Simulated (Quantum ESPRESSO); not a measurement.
# Carriers in BeSe, part 2 of 4

Wanted: the gap, valleys, effective masses and constant-relaxation-time transport of BeSe.

Quantum ESPRESSO 7.5; DFT PBE, scalar-relativistic, plane waves, PseudoDojo norm-conserving pseudopotentials, table sr-pbe-0.4.1-standard.

So far, gap on the ground-state mesh (eV): step 2 (a first look on a coarse mesh) 2.53.

The database entry behind the starting cell differs from later determinations by our own check (about 1.3 % short), so it need not match the best structure at ambient conditions.

## 3. Ground state

The self-consistent density of the unstrained cell, on which its band runs build.

File scf.in:

```
 &control
    calculation='scf',
    prefix='x',
    outdir='./tmp',
    pseudo_dir='./pseudo',
    tprnfor=.true.,
    tstress=.true.,
 /
 &system
    ibrav=0,
    nat=2,
    ntyp=2,
    ecutwfc=88.0,
    occupations='fixed',
    nbnd=12,
 /
 &electrons
    conv_thr=1.0d-12,
    mixing_beta=0.7,
    electron_maxstep=100,
 /
ATOMIC_SPECIES
 Be      9.0122  Be.upf
 Se     78.9710  Se.upf
CELL_PARAMETERS angstrom
     0.000000000    2.535000000    2.535000000
     2.535000000    0.000000000    2.535000000
     2.535000000    2.535000000    0.000000000
ATOMIC_POSITIONS crystal
 Be     0.000000000   0.000000000   0.000000000
 Se     0.750000000   0.750000000   0.750000000
K_POINTS automatic
 8 8 8 0 0 0
```

On the command line:

```
$ OMP_NUM_THREADS=1 mpirun -n 4 pw.x -nk 4 -in scf.in > scf.out
```

The log of the run:

```text
[banner, memory and clock lines left out]
Program PWSCF v.7.5

     Message from routine setup:
     using ibrav=0 with symmetry is DISCOURAGED, use correct ibrav instead

     G-vector sticks info

     bravais-lattice index     =            0
     lattice parameter (alat)  =       6.7747  a.u.
     unit-cell volume          =     219.8672 (a.u.)^3
     number of atoms/cell      =            2
     number of atomic types    =            2
     number of electrons       =        20.00
     number of Kohn-Sham states=           12
     kinetic-energy cutoff     =      88.0000  Ry
     charge density cutoff     =     352.0000  Ry
     scf convergence threshold =      1.0E-12
     mixing beta               =       0.7000
     number of iterations used =            8  plain     mixing
     Exchange-correlation= PBE
                           (   1   4   3   4   0   0   0)

     celldm(1)=   6.774727  celldm(2)=   0.000000  celldm(3)=   0.000000
     celldm(4)=   0.000000  celldm(5)=   0.000000  celldm(6)=   0.000000

     crystal axes: (cart. coord. in units of alat)
               a(1) = (   0.000000   0.707107   0.707107 )
               a(2) = (   0.707107   0.000000   0.707107 )
               a(3) = (   0.707107   0.707107   0.000000 )

     reciprocal axes: (cart. coord. in units 2 pi/alat)
               b(1) = ( -0.707107  0.707107  0.707107 )
               b(2) = (  0.707107 -0.707107  0.707107 )
               b(3) = (  0.707107  0.707107 -0.707107 )

     PseudoPot. # 1 for Be read from file:
     ./pseudo/Be.upf
     Pseudo is Norm-conserving, Zval =  4.0
     Using radial grid of 1358 points,  4 beta functions with:
                l(1) =   0
                l(2) =   0
                l(3) =   1
                l(4) =   1

     PseudoPot. # 2 for Se read from file:
     ./pseudo/Se.upf
     Pseudo is Norm-conserving + core correction, Zval = 16.0
     Using radial grid of 1214 points,  6 beta functions with:
                l(1) =   0
                l(2) =   0
                l(3) =   1
                l(4) =   1
                l(5) =   2
                l(6) =   2

     atomic species   valence    mass     pseudopotential
     Be                4.00     9.01220     Be( 1.00)
     Se               16.00    78.97100     Se( 1.00)

     24 Sym. Ops. (no inversion) found

   Cartesian axes

     site n.     atom                  positions (alat units)
         1        Be     tau(   1) = (   0.0000000   0.0000000   0.0000000  )
         2        Se     tau(   2) = (   1.0606602   1.0606602   1.0606602  )

     number of k points=    29
                       cart. coord. in units 2pi/alat
        k(    1) = (   0.0000000   0.0000000   0.0000000), wk =   0.0039062
        k(    2) = (   0.0883883   0.0883883  -0.0883883), wk =   0.0312500
        k(    3) = (   0.1767767   0.1767767  -0.1767767), wk =   0.0312500
        k(    4) = (   0.2651650   0.2651650  -0.2651650), wk =   0.0312500
        k(    5) = (  -0.3535534  -0.3535534   0.3535534), wk =   0.0156250
        k(    6) = (   0.1767767   0.0000000   0.0000000), wk =   0.0234375
        k(    7) = (   0.2651650   0.0883883  -0.0883883), wk =   0.0937500
        k(    8) = (   0.3535534   0.1767767  -0.1767767), wk =   0.0937500
        k(    9) = (  -0.2651650  -0.4419417   0.4419417), wk =   0.0937500
        k(   10) = (  -0.1767767  -0.3535534   0.3535534), wk =   0.0937500
        k(   11) = (  -0.0883883  -0.2651650   0.2651650), wk =   0.0937500
        k(   12) = (   0.0000000  -0.1767767   0.1767767), wk =   0.0468750
        k(   13) = (   0.3535534   0.0000000   0.0000000), wk =   0.0234375
        k(   14) = (   0.4419417   0.0883883  -0.0883883), wk =   0.0937500
        k(   15) = (  -0.1767767  -0.5303301   0.5303301), wk =   0.0937500
        k(   16) = (  -0.0883883  -0.4419417   0.4419417), wk =   0.0937500
[...]
k(   22) = (   0.3535534   0.1767767   0.0000000), wk =   0.0937500
        k(   23) = (  -0.2651650  -0.4419417   0.6187184), wk =   0.1875000
        k(   24) = (  -0.1767767  -0.3535534   0.5303301), wk =   0.0937500
        k(   25) = (  -0.1767767  -0.5303301   0.7071068), wk =   0.0937500
        k(   26) = (  -0.0883883  -0.4419417   0.6187184), wk =   0.1875000
        k(   27) = (   0.0000000  -0.3535534   0.5303301), wk =   0.0937500
        k(   28) = (  -0.7071068   0.1767767  -0.0000000), wk =   0.0468750
        k(   29) = (  -0.7071068   0.3535534   0.0000000), wk =   0.0234375

     Dense  grid:    24357 G-vectors     FFT dimensions: (  45,  45,  45)

     Initial potential from superposition of free atoms

     starting charge      19.9998, renormalised to      20.0000
     Starting wfcs are   11 randomized atomic wfcs +    1 random wfcs

     per-process dynamical memory:    24.5 Mb

     Self-consistent Calculation

     iteration #  1     ecut=    88.00 Ry     beta= 0.70
     Davidson diagonalization with overlap
     ethr =  1.00E-02,  avg # of iterations =  4.9

     Threshold (ethr) on eigenvalues was too large:
     Diagonalizing with lowered threshold

     Davidson diagonalization with overlap
     ethr =  1.63E-04,  avg # of iterations =  4.0

     total energy              =    -270.49538447 Ry
     estimated scf accuracy    <       0.03522775 Ry

     iteration #  2     ecut=    88.00 Ry     beta= 0.70
     Davidson diagonalization with overlap
     ethr =  1.76E-04,  avg # of iterations =  1.4

     total energy              =    -270.49701453 Ry
     estimated scf accuracy    <       0.00131455 Ry

     iteration #  3     ecut=    88.00 Ry     beta= 0.70
     Davidson diagonalization with overlap
     ethr =  6.57E-06,  avg # of iterations =  5.1

     total energy              =    -270.49718818 Ry
     estimated scf accuracy    <       0.00005493 Ry

     iteration #  4     ecut=    88.00 Ry     beta= 0.70
     Davidson diagonalization with overlap
     ethr =  2.75E-07,  avg # of iterations =  2.3

     total energy              =    -270.49720118 Ry
     estimated scf accuracy    <       0.00000413 Ry

     iteration #  5     ecut=    88.00 Ry     beta= 0.70
     Davidson diagonalization with overlap
     ethr =  2.06E-08,  avg # of iterations =  2.2

     total energy              =    -270.49720172 Ry
     estimated scf accuracy    <       0.00000019 Ry

     iteration #  6     ecut=    88.00 Ry     beta= 0.70
     Davidson diagonalization with overlap
     ethr =  9.31E-10,  avg # of iterations =  3.3

     total energy              =    -270.49720178 Ry
     estimated scf accuracy    <          6.2E-09 Ry

     iteration #  7     ecut=    88.00 Ry     beta= 0.70
     Davidson diagonalization with overlap
     ethr =  3.12E-11,  avg # of iterations =  3.1

     total energy              =    -270.49720179 Ry
     estimated scf accuracy    <          9.6E-10 Ry

     iteration #  8     ecut=    88.00 Ry     beta= 0.70
     Davidson diagonalization with overlap
     ethr =  4.82E-12,  avg # of iterations =  2.1

     total energy              =    -270.49720179 Ry
     estimated scf accuracy    <          5.0E-12 Ry

     iteration #  9     ecut=    88.00 Ry     beta= 0.70
     Davidson diagonalization with overlap
     ethr =  1.00E-13,  avg # of iterations =  3.8

     total energy              =    -270.49720179 Ry
     estimated scf accuracy    <          5.3E-12 Ry

     iteration # 10     ecut=    88.00 Ry     beta= 0.70
     Davidson diagonalization with overlap
     ethr =  1.00E-13,  avg # of iterations =  1.4

     End of self-consistent calculation

          k = 0.0000 0.0000 0.0000 (  3119 PWs)   bands (ev):

   -91.4330 -38.7122 -38.7122 -38.7122 -38.7045 -38.7045  -5.9558   8.1331
     8.1331   8.1331  12.8304  13.1574

          k = 0.0884 0.0884-0.0884 (  3068 PWs)   bands (ev):

   -91.4330 -38.7121 -38.7120 -38.7120 -38.7044 -38.7044  -5.7924   6.7689
     7.9069   7.9069  12.8658  13.5277

          k = 0.1768 0.1768-0.1768 (  3053 PWs)   bands (ev):

   -91.4329 -38.7118 -38.7117 -38.7117 -38.7044 -38.7044  -5.3456   4.5831
     7.4670   7.4670  12.7700  14.0943

          k = 0.2652 0.2652-0.2652 (  3052 PWs)   bands (ev):

   -91.4329 -38.7115 -38.7113 -38.7113 -38.7043 -38.7043  -4.7875   2.8419
     7.1191   7.1191  12.6761  14.1897

          k =-0.3536-0.3536 0.3536 (  3040 PWs)   bands (ev):

   -91.4329 -38.7114 -38.7112 -38.7112 -38.7042 -38.7042  -4.5031   2.1484
     6.9931   6.9931  12.6388  14.1282

          k = 0.1768 0.0000 0.0000 (  3055 PWs)   bands (ev):

   -91.4330 -38.7122 -38.7119 -38.7119 -38.7045 -38.7043  -5.7380   6.9966
     7.4764   7.4764  12.6346  14.1791

          k = 0.2652 0.0884-0.0884 (  3055 PWs)   bands (ev):

   -91.4329 -38.7121 -38.7115 -38.7115 -38.7046 -38.7042  -5.3842   5.2436
     6.9687   7.1666  12.7283  14.2107

          k = 0.3536 0.1768-0.1768 (  3057 PWs)   bands (ev):

   -91.4329 -38.7118 -38.7112 -38.7112 -38.7045 -38.7041  -4.8510   3.4336
     6.6639   6.6660  12.9248  14.3479

          k =-0.2652-0.4419 0.4419 (  3062 PWs)   bands (ev):

   -91.4329 -38.7115 -38.7111 -38.7110 -38.7044 -38.7042  -4.4437   2.3993
     6.2259   6.6630  13.0139  14.2725

          k =-0.1768-0.3536 0.3536 (  3059 PWs)   bands (ev):

   -91.4329 -38.7114 -38.7112 -38.7112 -38.7043 -38.7043  -4.5405   2.6266
     6.0418   6.9500  13.2144  14.3469

          k =-0.0884-0.2652 0.2652 (  3058 PWs)   bands (ev):

   -91.4329 -38.7117 -38.7115 -38.7114 -38.7044 -38.7043  -5.0383   3.9737
     6.2047   7.4310  13.4011  14.2835

          k = 0.0000-0.1768 0.1768 (  3060 PWs)   bands (ev):

   -91.4330 -38.7120 -38.7119 -38.7117 -38.7045 -38.7043  -5.5334   5.7047
     6.8575   7.8734  13.2945  13.6876

          k = 0.3536 0.0000 0.0000 (  3066 PWs)   bands (ev):

   -91.4329 -38.7123 -38.7111 -38.7111 -38.7047 -38.7040  -5.1413   5.1071
     6.3866   6.3866  11.8804  14.0141

          k = 0.4419 0.0884-0.0884 (  3058 PWs)   bands (ev):

   -91.4329 -38.7122 -38.7108 -38.7108 -38.7048 -38.7039  -4.6994   3.9275
     5.7845   6.0340  11.9342  13.8705

          k =-0.1768-0.5303 0.5303 (  3062 PWs)   bands (ev):

   -91.4329 -38.7119 -38.7107 -38.7106 -38.7047 -38.7040  -4.2834   2.9973
     5.0083   6.0207  12.1999  15.3632

          k =-0.0884-0.4419 0.4419 (  3075 PWs)   bands (ev):

   -91.4329 -38.7115 -38.7109 -38.7108 -38.7045 -38.7041  -4.2237   2.9048
     4.5299   6.3461  12.6151  16.2362

          k = 0.0000-0.3536 0.3536 (  3082 PWs)   bands (ev):

[...]
k = 0.5303-0.0000 0.0000 (  3062 PWs)   bands (ev):

[...]
k =-0.0884-0.6187 0.6187 (  3071 PWs)   bands (ev):

[...]
k = 0.0000-0.5303 0.5303 (  3080 PWs)   bands (ev):

[...]
k =-0.7071 0.0000 0.0000 (  3026 PWs)   bands (ev):

[...]
k = 0.3536 0.1768 0.0000 (  3056 PWs)   bands (ev):

   -91.4329 -38.7120 -38.7112 -38.7112 -38.7046 -38.7041  -4.9816   4.3286
     5.8130   6.8941  12.9694  14.6714

          k =-0.2652-0.4419 0.6187 (  3067 PWs)   bands (ev):

   -91.4329 -38.7117 -38.7111 -38.7108 -38.7045 -38.7041  -4.4933   3.1952
     5.2425   6.3989  13.4703  14.2916

          k =-0.1768-0.3536 0.5303 (  3068 PWs)   bands (ev):

   -91.4329 -38.7113 -38.7113 -38.7107 -38.7045 -38.7041  -4.2528   2.6669
     5.1336   6.1474  13.6423  13.9715

          k =-0.1768-0.5303 0.7071 (  3059 PWs)   bands (ev):

   -91.4329 -38.7121 -38.7107 -38.7104 -38.7048 -38.7039  -4.3132   3.4055
     5.0577   5.5575  12.2581  13.7632

          k =-0.0884-0.4419 0.6187 (  3071 PWs)   bands (ev):

   -91.4329 -38.7117 -38.7109 -38.7103 -38.7047 -38.7039  -4.0603   3.2183
     4.2826   5.3670  12.9048  15.1835

          k = 0.0000-0.3536 0.5303 (  3074 PWs)   bands (ev):

   -91.4329 -38.7113 -38.7113 -38.7104 -38.7046 -38.7041  -4.1468   3.2971
     4.1218   5.7650  13.5079  15.0547

          k =-0.7071 0.1768-0.0000 (  3074 PWs)   bands (ev):

   -91.4329 -38.7121 -38.7105 -38.7101 -38.7049 -38.7038  -3.9843   3.0724
     4.8128   4.9439  11.9209  13.4009

          k =-0.7071 0.3536 0.0000 (  3052 PWs)   bands (ev):

   -91.4329 -38.7113 -38.7113 -38.7101 -38.7047 -38.7040  -3.9635   3.5536
     4.0984   4.6319  14.3289  15.4355

     highest occupied, lowest unoccupied level (ev):     8.1331   10.6695

!    total energy              =    -270.49720179 Ry
     estimated scf accuracy    <          1.8E-13 Ry

     The total energy is the sum of the following terms:
     one-electron contribution =    -152.58948118 Ry
     hartree contribution      =      76.34268239 Ry
     xc contribution           =     -53.37337943 Ry
     ewald contribution        =    -140.87702356 Ry

     convergence has been achieved in  10 iterations

     Forces acting on atoms (cartesian axes, Ry/au):

     atom    1 type  1   force =     0.00000000   -0.00000000   -0.00000000
     atom    2 type  2   force =    -0.00000000    0.00000000    0.00000000

     Total force =     0.000000     Total SCF correction =     0.000000

     Computing stress (Cartesian axis) and pressure

          total   stress  (Ry/bohr**3)                   (kbar)     P=       55.10
   0.00037458   0.00000000   0.00000000           55.10        0.00        0.00
   0.00000000   0.00037458   0.00000000            0.00       55.10        0.00
   0.00000000   0.00000000   0.00037458            0.00        0.00       55.10

     XML data file, charge density, pseudopotentials, collected wavefunctions
```

Wall time 7.7 s (4 MPI ranks of Arm Neoverse V1, shared host); peak memory 0.08 GiB; 30 s of CPU time.

Numbers from this step:

```yaml
free_energy: -3680.3019 eV
energy_per_atom: -1840.1510 eV
pressure: 5.510 GPa
gap_on_the_ground_state_mesh: 2.536 eV
```

At this level the gap is 2.54 eV on the k-mesh of the self-consistent run, which can miss the band edges.

(Part 2 of 4 ends here.)

[Launcher and loader lines and one remark on files are left out of these logs.]

[Logs are printed without paths, hosts, clocks, repeated set-up lines and the standing remarks that a program may print on its own settings, such as how far it seeks lower states.]

[Hosts, paths, dates, database ids (printed as entryN), source tags and the programs' standing remarks are cut or masked in the printed files.]
